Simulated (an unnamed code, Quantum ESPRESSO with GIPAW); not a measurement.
# NaOH: working out the 17O quadrupolar coupling

A plane-wave PAW calculation (PBEsol, the unnamed code) gives this electric field gradient, in 10²¹ V/m² and Cartesian axes, at one O site of NaOH (atom 3; hydroxyl; 5 neighbours; site symmetry 4mm):

```
     -6.7946        0.0000        0.0000
      0.0000       -6.7946        0.0000
      0.0000        0.0000       13.5892
```

17O has spin 5/2, Q = -0.02558 barn and |γ|/2π = 5.7742 MHz/T. The cell is the P4/nmm form of a database entry, atoms relaxed, static and at 0 K. 

**Task.** Find C_Q, η_Q and ν_Q, and the shift and width of the central transition under fast MAS at 9.4 T and 16.4 T.

1. The tensor is symmetric and traceless. Its eigenvalues, ordered by size, are V_xx = -6.7946, V_yy = -6.7946 and V_zz = 13.5892.

2. η_Q = (V_xx − V_yy)/V_zz = 0.000.

3. C_Q = eQV_zz/h. One unit of 10²¹ V/m² with one barn gives 24.18 MHz, so C_Q = 24.18 × −0.02558 × 13.5892 = -8.405 MHz. A spectrum shows its size, not its sign.

4. ν_Q = 3C_Q/[2I(2I−1)] = 1.261 MHz in size, and P_Q = |C_Q|√(1 + η²/3) = 8.405 MHz.

5. The resonances lie at ν0 = 54.28 and 94.70 MHz, so ν_Q/ν0 is 0.023 at most and second order holds. The centre of gravity moves by δ_Q = −(3/40)(P_Q/ν0)² F × 10⁶ ppm, with F = [I(I+1) − 3/4]/[I²(2I−1)²] = 0.08: -144 ppm at 9.4 T and -47.3 ppm at 16.4 T.

6. Summing the second-order term over orientations gives a full width of 308 ppm (17 kHz) and 101 ppm (9.6 kHz). In ppm both fall as 1/B²: (9.4/16.4)² = 0.329. The spinning rate must pass the static width for this shape to show cleanly.

Measured cost: 0.63 s on 4 threads of AMD EPYC 7R43 (Zen 3), shared host (unnamed code, SCF and fields at the nuclei, PBEsol, NaHO, 6 atoms, k-mesh 5×5×7, cutoff 420 eV).

[Banner, clock, file and message-heading lines were taken out of the pw.x and gipaw.x logs.]

[Logs are printed without paths, hosts, clocks, repeated set-up lines and the standing remarks that a program may print on its own settings, such as how far it seeks lower states.]

[Hosts, paths, dates, database ids (printed as entryN), source tags and the programs' standing remarks are cut or masked in the printed files.]

[This study's Quantum ESPRESSO runs used a patched development version (8.0dev).]
